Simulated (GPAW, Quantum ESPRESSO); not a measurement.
# SrCoO3 (Pm-3m): the O K absorption edge

Aim: the O K edge of SrCoO3 (Pm-3m) by two routes, a Lanczos recursion (XSpectra) and a sum over empty bands (GPAW), to see which features are robust.

Program: Quantum ESPRESSO 7.5. Level of theory: core-hole supercells, plane-wave PAW LDA (first program; GPAW 26.7.0 follows as the second). Results are calculated unless marked as measured.

## (1) The starting structure

It takes space group Pm-3m (No. 221, cubic). Conventional cell: a = 3.829 Å, b = 3.829 Å, c = 3.829 Å, α = 90.00°, β = 90.00°, γ = 90.00°. Nearest to Sr lie 12 O at 2.71 Å. Nearest to Co lie 6 O at 1.91 Å. O has 2 Co at 1.91 Å and 4 Sr at 2.71 Å nearest. Farther neighbours and most contacts between anions are not listed.

Structure file:

```cif
data_structure
_symmetry_space_group_name_H-M 'Pm-3m'
_symmetry_Int_Tables_number 221
_cell_length_a 3.8289
_cell_length_b 3.8289
_cell_length_c 3.8289
_cell_angle_alpha 90.000
_cell_angle_beta 90.000
_cell_angle_gamma 90.000
_cell_volume 56.13
loop_
_atom_site_label
_atom_site_type_symbol
_atom_site_symmetry_multiplicity
_atom_site_Wyckoff_symbol
_atom_site_fract_x
_atom_site_fract_y
_atom_site_fract_z
_atom_site_occupancy
Sr1 Sr 1 a 0.00000 0.00000 0.00000 1
Co1 Co 1 b 0.50000 0.50000 0.50000 1
O1 O 3 c 0.50000 0.00000 0.50000 1
```

## (2) The field without a hole (Quantum ESPRESSO)

The ground state comes first: it tells whether the system has a gap, which decides how the excited electron is treated.

scf.in reads:

```
&control
   calculation='scf', prefix='x', pseudo_dir='../pp', outdir='tmp', tprnfor=.true.
/
&system
   ibrav=0, nat=5, ntyp=4, nbnd=24
   ecutwfc=50, ecutrho=360
   occupations='smearing', smearing='mv', degauss=0.015
   nspin=2
   starting_magnetization(2)=0.33
/
&electrons
   conv_thr=5.0e-08, electron_maxstep=120
   mixing_beta=0.3, mixing_mode='local-TF'
/
ATOMIC_SPECIES
Sr 1.0 Sr.lda-spn-kjpaw.UPF
Co 1.0 Co.lda-n-kjpaw.UPF
O3 1.0 O.lda-n-kjpaw.UPF
O 1.0 O.lda-n-kjpaw.UPF
CELL_PARAMETERS angstrom
  3.82890000 0.00000000 0.00000000
  0.00000000 3.82890000 0.00000000
  0.00000000 0.00000000 3.82890000
ATOMIC_POSITIONS crystal
Sr   0.00000000 0.00000000 0.00000000
Co   0.50000000 0.50000000 0.50000000
O3   0.50000000 0.00000000 0.50000000
O    0.00000000 0.50000000 0.50000000
O    0.50000000 0.50000000 0.00000000
K_POINTS automatic
7 7 7 0 0 0
```

Sr.lda-spn-kjpaw.ld1.in reads:

```
&input
   title='Sr', zed=38., rel=1, iswitch=3, dft='PZ',
   config='[Kr] 5s2 5p0 4d-1'
/
&inputp
   file_pseudopw='Sr.lda-spn-kjpaw.UPF', author='',
   lpaw=.true.,
   pseudotype=3,
   lloc=-1,
   rcloc=1.9,
   which_augfun='PSQ',
   rmatch_augfun_nc=.true.,
   nlcc=.true.,
   new_core_ps=.true.,
   rcore=1.2,
   tm=.true.,
   lgipaw_reconstruction=.true., use_paw_as_gipaw=.true.
/
6
4S  1  0  2.00  0.00  1.30  1.50  0.0
5S  2  0  2.00  0.00  1.30  1.50  0.0
4P  2  1  6.00  0.00  1.40  1.60  0.0
5P  3  1  0.00  0.00  1.40  1.60  0.0
4D  3  2  0.00  0.05  1.20  1.70  0.0
4D  3  2  0.00  1.00  1.20  1.70  0.0
```

Co.lda-n-kjpaw.ld1.in reads:

```
&input
   title='Co', zed=27., rel=1, iswitch=3, dft='PZ',
   config='[Ar] 4s2 4p0 3d7'
/
&inputp
   file_pseudopw='Co.lda-n-kjpaw.UPF', author='',
   lpaw=.true.,
   pseudotype=3,
   lloc=-1,
   rcloc=1.9,
   which_augfun='PSQ',
   rmatch_augfun_nc=.true.,
   nlcc=.true.,
   new_core_ps=.true.,
   rcore=1.2,
   tm=.true.,
   lgipaw_reconstruction=.true., use_paw_as_gipaw=.true.
/
6
4S  1 0 2.00  0.00  1.30  2.20  0.0
4S  1 0 0.00  6.30  1.30  2.20  0.0
4P  2 1 0.00  0.00  1.30  2.20  0.0
4P  2 1 0.00  6.50  1.30  2.20  0.0
3D  3 2 7.00  0.00  1.30  1.80  0.0
3D  3 2 0.00 -0.20  1.30  1.80  0.0
```

O.lda-n-kjpaw.ld1.in reads:

```
&input
   title='O', zed=8., rel=1, iswitch=3, dft='PZ',
   config='[He] 2s2 2p4'
/
&inputp
   file_pseudopw='O.lda-n-kjpaw.UPF', author='',
   lpaw=.true.,
   pseudotype=3,
   lloc=-1,
   rcloc=1.1,
   which_augfun='PSQ',
   rmatch_augfun_nc=.true.,
   nlcc=.true.,
   new_core_ps=.true.,
   rcore=0.7,
   tm=.true.,
   lgipaw_reconstruction=.true., use_paw_as_gipaw=.true.
/
4
2S  1  0  2.00  0.00  1.00  1.30  0.0
2S  1  0  0.00  1.00  1.00  1.30  0.0
2P  2  1  4.00  0.00  0.90  1.35  0.0
2P  2  1  0.00  0.05  0.90  1.35  0.0
```

Command:

```bash
$ OMP_NUM_THREADS=1 mpirun --oversubscribe --bind-to none -np 4 pw.x -nk 4 -in scf.in > scf.out
```

The program printed:

```text
     [... banner and references ...]
using ibrav=0 with symmetry is DISCOURAGED, use correct ibrav instead

     G-vector sticks info
     --------------------

     Using Slab Decomposition

     bravais-lattice index     =            0
     lattice parameter (alat)  =       7.2356  a.u.
     unit-cell volume          =     378.8076 (a.u.)^3
     number of atoms/cell      =            5
     number of atomic types    =            4
     number of electrons       =        37.00
     number of Kohn-Sham states=           24
     kinetic-energy cutoff     =      50.0000  Ry
     charge density cutoff     =     360.0000  Ry
     scf convergence threshold =      5.0E-08
     mixing beta               =       0.3000
     number of iterations used =            8  local-TF  mixing
     Exchange-correlation= SLA  PZ   NOGX NOGC
                           (   1   1   0   0   0   0   0)

     celldm(1)=   7.235572  celldm(2)=   0.000000  celldm(3)=   0.000000
     celldm(4)=   0.000000  celldm(5)=   0.000000  celldm(6)=   0.000000

     crystal axes: (cart. coord. in units of alat)
               a(1) = (   1.000000   0.000000   0.000000 )
               a(2) = (   0.000000   1.000000   0.000000 )
               a(3) = (   0.000000   0.000000   1.000000 )

     reciprocal axes: (cart. coord. in units 2 pi/alat)
               b(1) = (  1.000000  0.000000  0.000000 )
               b(2) = (  0.000000  1.000000  0.000000 )
               b(3) = (  0.000000  0.000000  1.000000 )

     PseudoPot. #1 for Sr:     Pseudo is Projector augmented-wave + core cor, Zval = 10.0

     PseudoPot. #2 for Co:     Pseudo is Projector augmented-wave + core cor, Zval =  9.0

     ../pp/O.lda-n-kjpaw.UPF
     Pseudo is Projector augmented-wave + core cor, Zval =  6.0
     Shape of augmentation charge: PSQ
     Using radial grid of 1095 points,  4 beta functions with:
                l(1) =   0
                l(2) =   0
                l(3) =   1
                l(4) =   1
     Q(r) pseudized with 0 coefficients

     ../pp/O.lda-n-kjpaw.UPF
     Pseudo is Projector augmented-wave + core cor, Zval =  6.0
     Shape of augmentation charge: PSQ
     Using radial grid of 1095 points,  4 beta functions with:
                l(1) =   0
                l(2) =   0
                l(3) =   1
                l(4) =   1
     Q(r) pseudized with 0 coefficients

     atomic species   valence    mass     pseudopotential
     Sr               10.00     1.00000     Sr( 1.00)
     Co                9.00     1.00000     Co( 1.00)
     O3                6.00     1.00000     O ( 1.00)
     O                 6.00     1.00000     O ( 1.00)

     Starting magnetic structure
     atomic species   magnetization
     Sr              0.000
     Co              0.330
     O3              0.000
     O               0.000

     16 Sym. Ops., with inversion, found

   Cartesian axes

     site n.     atom                  positions (alat units)
         1        Sr     tau(   1) = (   0.0000000   0.0000000   0.0000000  )
         2        Co     tau(   2) = (   0.5000000   0.5000000   0.5000000  )
         3        O3     tau(   3) = (   0.5000000   0.0000000   0.5000000  )
         4        O      tau(   4) = (   0.0000000   0.5000000   0.5000000  )
         5        O      tau(   5) = (   0.5000000   0.5000000   0.0000000  )

     number of k points=    40  Marzari-Vanderbilt smearing, width (Ry)=  0.0150
                       cart. coord. in units 2pi/alat
        k(    1) = (   0.0000000   0.0000000   0.0000000), wk =   0.0029155
        k(    2) = (   0.0000000   0.0000000   0.1428571), wk =   0.0116618
        k(    3) = (   0.0000000   0.0000000   0.2857143), wk =   0.0116618
        k(    4) = (   0.0000000   0.0000000   0.4285714), wk =   0.0116618
        k(    5) = (   0.0000000   0.1428571   0.1428571), wk =   0.0233236
[...]
total energy              =    -532.54876963 Ry
     estimated scf accuracy    <       0.12630126 Ry

     total magnetization       =     2.74 Bohr mag/cell
     absolute magnetization    =     2.75 Bohr mag/cell

[...]
c_bands:  1 eigenvalues not converged
     c_bands:  1 eigenvalues not converged
     c_bands:  1 eigenvalues not converged
[...]
total energy              =    -532.56462069 Ry
[...]
iteration # 19     ecut=    50.00 Ry     beta= 0.30
     Davidson diagonalization with overlap
     ethr =  1.29E-09,  avg # of iterations =  4.1

     total energy              =    -532.56462086 Ry
     estimated scf accuracy    <       0.00000019 Ry

     total magnetization       =     2.53 Bohr mag/cell
     absolute magnetization    =     2.54 Bohr mag/cell

     iteration # 20     ecut=    50.00 Ry     beta= 0.30
     Davidson diagonalization with overlap
     ethr =  5.23E-10,  avg # of iterations =  1.2

     total energy              =    -532.56462086 Ry
     estimated scf accuracy    <       0.00000005 Ry

     total magnetization       =     2.53 Bohr mag/cell
     absolute magnetization    =     2.54 Bohr mag/cell

     iteration # 21     ecut=    50.00 Ry     beta= 0.30
     Davidson diagonalization with overlap
     ethr =  1.39E-10,  avg # of iterations =  2.9

     Magnetic moment per site  (integrated on atomic sphere of radius R)
     atom   1 (R=0.292)  charge=  7.5203  magn=  0.0111
     atom   2 (R=0.206)  charge=  6.1806  magn=  1.7347
     atom   3 (R=0.206)  charge=  5.2016  magn=  0.1925
     atom   4 (R=0.206)  charge=  5.2016  magn=  0.1925
     atom   5 (R=0.206)  charge=  5.2016  magn=  0.1925

     End of self-consistent calculation

 ------ SPIN UP ------------

          k = 0.0000 0.0000 0.0000 (  2301 PWs)   bands (ev):

   -23.1941  -9.0894  -7.4573  -7.4573  -5.2502  -5.2501  -5.2501   4.7467
     4.7467   4.7467   6.0768   6.0768   6.0768   7.1561   7.1561   7.5345
     7.5345   7.5345   8.2528   8.2528   8.2528  14.5021  14.5021  15.4748

          k = 0.0000 0.0000 0.1429 (  2265 PWs)   bands (ev):

   -23.1877  -9.0808  -7.5525  -7.4483  -5.2351  -5.2351  -5.1104   4.2721
     4.7370   4.7370   5.8661   5.8661   6.0817   7.0076   7.1534   7.3572
[...]
k = 0.0000 0.0000 0.2857 (  2268 PWs)   bands (ev):

[...]
k = 0.0000 0.0000 0.4286 (  2252 PWs)   bands (ev):

[...]
k = 0.0000 0.1429 0.1429 (  2259 PWs)   bands (ev):

[...]
------ SPIN DOWN ----------

[...]
k = 0.4286 0.1429 0.4286 (  2267 PWs)   bands (ev):

[...]
k = 0.2857 0.4286 0.2857 (  2262 PWs)   bands (ev):

[...]
k = 0.4286 0.2857 0.4286 (  2294 PWs)   bands (ev):

   -23.1081  -7.8226  -7.5703  -7.3818  -5.4087  -5.2425  -5.1318   2.8634
     4.0646   4.4087   4.6868   5.2136   5.2215   8.4778   8.5303   8.9913
     9.6046   9.6485   9.6643  11.8628  12.7828  16.8548  17.1557  17.1982

     the Fermi energy is     9.2787 ev

!    total energy              =    -532.56462087 Ry
     total all-electron energy =     -9583.080271 Ry
     estimated scf accuracy    <          3.4E-09 Ry
     smearing contrib. (-TS)   =      -0.00173808 Ry
     internal energy E=F+TS    =    -532.56288278 Ry

     The total energy is F=E-TS. E is the sum of the following terms:
     one-electron contribution =     -29.89869427 Ry
     hartree contribution      =      46.49648105 Ry
     xc contribution           =     -72.33234342 Ry
     ewald contribution        =    -183.94424783 Ry
     one-center paw contrib.   =    -292.88407831 Ry

     total magnetization       =     2.53 Bohr mag/cell
     absolute magnetization    =     2.54 Bohr mag/cell

     convergence has been achieved in  21 iterations

     Forces acting on atoms (cartesian axes, Ry/au):

     atom    1 type  1   force =     0.00000000    0.00000000    0.00000000
     atom    2 type  2   force =     0.00000000    0.00000000    0.00000000
     atom    3 type  3   force =     0.00000000    0.00000000    0.00000000
     atom    4 type  4   force =     0.00000000    0.00000000    0.00000000
     atom    5 type  4   force =     0.00000000    0.00000000    0.00000000

     Total force =     0.000000     Total SCF correction =     0.000000

     XML data file, charge density, pseudopotentials, collected wavefunctions

=------------------------------------------------------------------------------=
   JOB DONE.
=------------------------------------------------------------------------------=
```

Elapsed: 52 s, on 4 MPI ranks of Arm Neoverse V1, shared host; peak memory 0.14 GiB.

Absorbing atoms carry a label of their own (element plus a letter or digit), as the spectrum program needs them as separate species.

The mesh shows no gap, so the system is treated as a metal and the core electron is put at the Fermi level (neutral cell).

Site moments (μB): 0.01, 1.73, 0.19, 0.19, 0.19.

## (3) Spectrum without a core hole, O atom 3 (Quantum ESPRESSO)

Without a hole the spectrum is the empty density of states of the right symmetry on the absorber, weighted by matrix elements. It needs only the small cell and serves as the baseline.

The absorber has 2 Co at 1.91 Å (linear, site symmetry 4/mmm).

xspectra.in reads:

```
&input_xspectra
   calculation='xanes_dipole', edge='K'
   prefix='x', outdir='tmp', xiabs=3, xe0=9.2787
   xonly_plot=.false., x_save_file='xanes.sav'
   xniter=3000, xcheck_conv=20, xerror=0.005
   xcoordcrys=.false., xepsilon(1)=1, xepsilon(2)=0, xepsilon(3)=0
/
&plot
   xnepoint=413, xemin=-10, xemax=45, terminator=.true., cut_occ_states=.true.
   xgamma=0.4
/
&pseudos
   filecore='../O.wfc'
/
&cut_occ
   cut_desmooth=0.1, cut_stepl=0.05, cut_stepu=0.05, cut_ierror=1e-5
/
8 8 8 0 0 0
```

Command:

```bash
$ OMP_NUM_THREADS=1 mpirun --oversubscribe --bind-to none -np 4 xspectra.x -nk 4 -in xspectra.in > xspectra.out
```

The program printed:

```text
     [... banner and references ...]
Reading input_file

     calculation: xanes_dipole

     xepsilon  [cartesian coordinates]:   1.000000   0.000000   0.000000

     xonly_plot: FALSE
        => complete calculation: Lanczos + spectrum plot

     filecore (core-wavefunction file): ../O.wfc

     main plot parameters:
        cut_occ_states: TRUE
        gamma_mode:  constant
        -> using xgamma [eV]:  0.40
        xemin [eV]: -10.00
        xemax [eV]:  45.00
        xnepoint:  413
        xe0 [eV]:   9.278700 (energy zero read in input file)

[...]
Results of STEP 1 successfully written in x_save_file
     x_save_file name:
     ->  xanes.sav
     x_save_file version:  2

     ... End STEP 1 ...

     ... Begin STEP 2 ...

     The spectrum is calculated using the following parameters:
        xe0 [eV]:    9.2787
        the occupied states are elimintate from the spectrum
        xemin [eV]: -10.00
        xemax [eV]:  45.00
        xnepoint:  413
        constant broadening parameter [eV]:    0.400
        Core level energy [eV]:  -543.1
         (from electron binding energy of neutral atoms in X-ray data booklet)

     Cross-section successfully written in xanes.dat

     ... End STEP 2 ...

                                END JOB XSpectra
```

Run time: 3.3 min. Hardware: 4 MPI ranks; peak memory 0.13 GiB; 13 min of CPU time.

The O K spectrum, O atom 3, no core hole (energy from the energy zero of the input (xe0, at the border of filled and empty states); intensity scaled to a mean of 1 over the first 20 eV; the points at xe0, where the cut of filled states can leave a spike, are interpolated):

```csv
E (eV),intensity
-2.00,0.09
-1.25,0.17
-0.50,0.47
0.25,1.77
1.00,1.35
1.75,1.16
2.50,1.02
3.25,0.69
4.00,0.29
4.75,0.16
5.50,0.17
6.25,0.29
7.00,0.59
7.75,1.05
8.50,1.30
9.25,1.55
10.00,0.96
10.75,0.80
11.50,1.02
12.25,1.07
13.00,0.92
13.75,1.22
14.50,1.87
15.25,1.84
16.00,1.78
16.75,1.57
17.50,0.77
18.25,0.62
19.00,0.61
19.75,0.56
20.50,0.53
21.25,0.66
22.00,0.77
22.75,1.20
23.50,0.81
24.25,0.53
25.00,0.50
25.75,0.43
26.50,0.43
27.25,0.35
28.00,0.33
28.75,0.48
29.50,0.46
30.25,0.49
31.00,0.58
31.75,0.46
```

Main maxima below 24 eV (height): 0.3 eV (1.82), 2.0 eV (1.23), 9.1 eV (1.60), 14.8 eV (2.07), 16.3 eV (1.97) and 22.8 eV (1.21). A K edge sees empty p states; the first features are O p mixed into the empty d states of the Co neighbours, and the broad ones above probably into the cations' higher empty bands.

## (4) Another broadening

The final state's lifetime shortens with energy, so measured features broaden above the edge; the saved Lanczos coefficients are redrawn with a width that grows.

xspectra_plot.in reads:

```
&input_xspectra
   calculation='xanes_dipole', edge='K'
   prefix='x', outdir='tmp', xiabs=3, xe0=9.2787
   xonly_plot=.true., x_save_file='xanes.sav'
   xniter=3000, xcheck_conv=20, xerror=0.005
   xcoordcrys=.false., xepsilon(1)=1, xepsilon(2)=0, xepsilon(3)=0
/
&plot
   xnepoint=413, xemin=-10, xemax=45, terminator=.true., cut_occ_states=.true.
   gamma_mode='variable', gamma_energy(1)=4, gamma_energy(2)=25, gamma_value(1)=0.3, gamma_value(2)=2.5
/
&pseudos
   filecore='../O.wfc'
/
&cut_occ
   cut_desmooth=0.1, cut_stepl=0.05, cut_stepu=0.05, cut_ierror=1e-5
/
8 8 8 0 0 0
```

Command:

```bash
$ OMP_NUM_THREADS=1 xspectra.x -in xspectra_plot.in > xspectra_plot.out
```

The program printed:

```text
     [... banner and references ...]
Reading input_file
     -------------------------------------------------------------------------

     calculation: xanes_dipole

     xonly_plot: TRUE
        => only the spectrum plot

     main plot parameters:
        cut_occ_states: TRUE
        gamma_mode:  variable
        -> first, constant up to point ( 4.00, 0.30) [eV]
        -> then, linear up to point (25.00, 2.50) [eV]
        -> finally, constant up to xemax
        xemin [eV]: -10.00
        xemax [eV]:  45.00
        xnepoint:  413
[...]
xemin [eV]: -10.00
        xemax [eV]:  45.00
        xnepoint:  413
        energy-dependent broadening parameter:
         -> first, constant up to point ( 4.00, 0.30) [eV]
         -> then, linear up to point (25.00, 2.50) [eV]
         -> finally, constant up to xemax
        Core level energy [eV]:  -543.1
         (from electron binding energy of neutral atoms in X-ray data booklet)

     Cross-section successfully written in xanes.dat

     -------------------------------------------------------------------------
                                END JOB XSpectra
     -------------------------------------------------------------------------
[key lines of the parts left out:]
Fermi level [eV]:   9.6399
```

The job ended after 19 s (1 MPI rank; peak memory 0.11 GiB).

With a Lorentzian half width 0.3 eV up to 4 eV, rising linearly to 2.5 eV at 25 eV, the maxima are 0.3 eV (2.25), 2.0 eV (1.37), 9.0 eV (1.32) and 15.1 eV (1.47).

## (5) Supercell without a hole, the energy reference (Quantum ESPRESSO)

The photon energy needs a difference of total energies, so the cell and mesh of the coming hole run are first run without a hole.

scf.in reads:

```
&control
   calculation='scf', prefix='x', pseudo_dir='../pp', outdir='tmp', tprnfor=.true.
/
&system
   ibrav=0, nat=10, ntyp=3, nbnd=48
   ecutwfc=50, ecutrho=360
   occupations='smearing', smearing='mv', degauss=0.015
   nspin=2
   starting_magnetization(2)=0.33
/
&electrons
   conv_thr=1.0e-07, electron_maxstep=120
   mixing_beta=0.3, mixing_mode='local-TF'
/
ATOMIC_SPECIES
Sr 1.0 Sr.lda-spn-kjpaw.UPF
Co 1.0 Co.lda-n-kjpaw.UPF
O 1.0 O.lda-n-kjpaw.UPF
CELL_PARAMETERS angstrom
  3.82890000 0.00000000 3.82890000
  0.00000000 3.82890000 3.82890000
  0.00000000 -3.82890000 3.82890000
ATOMIC_POSITIONS crystal
Sr   0.00000000 0.00000000 0.00000000
Sr   0.00000000 0.50000000 0.50000000
Co   0.50000000 0.25000000 0.75000000
Co   0.50000000 0.75000000 0.25000000
O    0.50000000 0.00000000 0.00000000
O    0.50000000 0.50000000 0.50000000
O    0.00000000 0.50000000 0.00000000
O    0.00000000 0.00000000 0.50000000
O    0.50000000 0.00000000 0.50000000
O    0.50000000 0.50000000 0.00000000
K_POINTS automatic
7 7 7 0 0 0
```

Command:

```bash
$ OMP_NUM_THREADS=1 mpirun --oversubscribe --bind-to none -np 4 pw.x -nk 4 -in scf.in > scf.out
```

The program printed:

```text
     [... banner and references ...]
[banner, memory and clock lines left out]
Found identity + (  0.0000 -0.5000 -0.5000) symmetry
     This is a supercell, fractional translations are disabled
     using ibrav=0 with symmetry is DISCOURAGED, use correct ibrav instead

     G-vector sticks info

     bravais-lattice index     =            0
     lattice parameter (alat)  =      10.2326  a.u.
[...]
atom    2 type  1   force =    -0.00000000    0.00000000    0.00000000
     atom    3 type  2   force =     0.00000000   -0.00000000    0.00000000
[...]
atom    9 type  3   force =    -0.00000000   -0.00000000   -0.00000000
     atom   10 type  3   force =     0.00000000   -0.00000000   -0.00000000

     Total force =     0.000000     Total SCF correction =     0.000000

     XML data file, charge density, pseudopotentials, collected wavefunctions
[key lines of the parts left out:]
!    total energy              =   -1065.13297994 Ry
total magnetization       =     4.96 Bohr mag/cell
the Fermi energy is     9.2878 ev
convergence has been achieved in  23 iterations
```

The job ended after 2.2 min (4 MPI ranks; peak memory 0.25 GiB).

Reference energy: -260768.949 eV with the cores included.

(Part 1 of 4 ends here.)

[Banner, clock and machine lines of the logs are left out without a mark of their own.]

[Logs are printed without paths, hosts, clocks, repeated set-up lines and the standing remarks that a program may print on its own settings, such as how far it seeks lower states.]

[Hosts, paths, dates, database ids (printed as entryN), source tags and the programs' standing remarks are cut or masked in the printed files.]

[Lists of maxima count a maximum above −3 eV only where it reaches 4 % of the highest in the window and stands out from its surroundings by 2 % of it (1.5 % where it reaches 55 %); shoulders and weaker maxima are passed over, and of the rest the first, up to two pre-edge ones and the few strongest are named.]
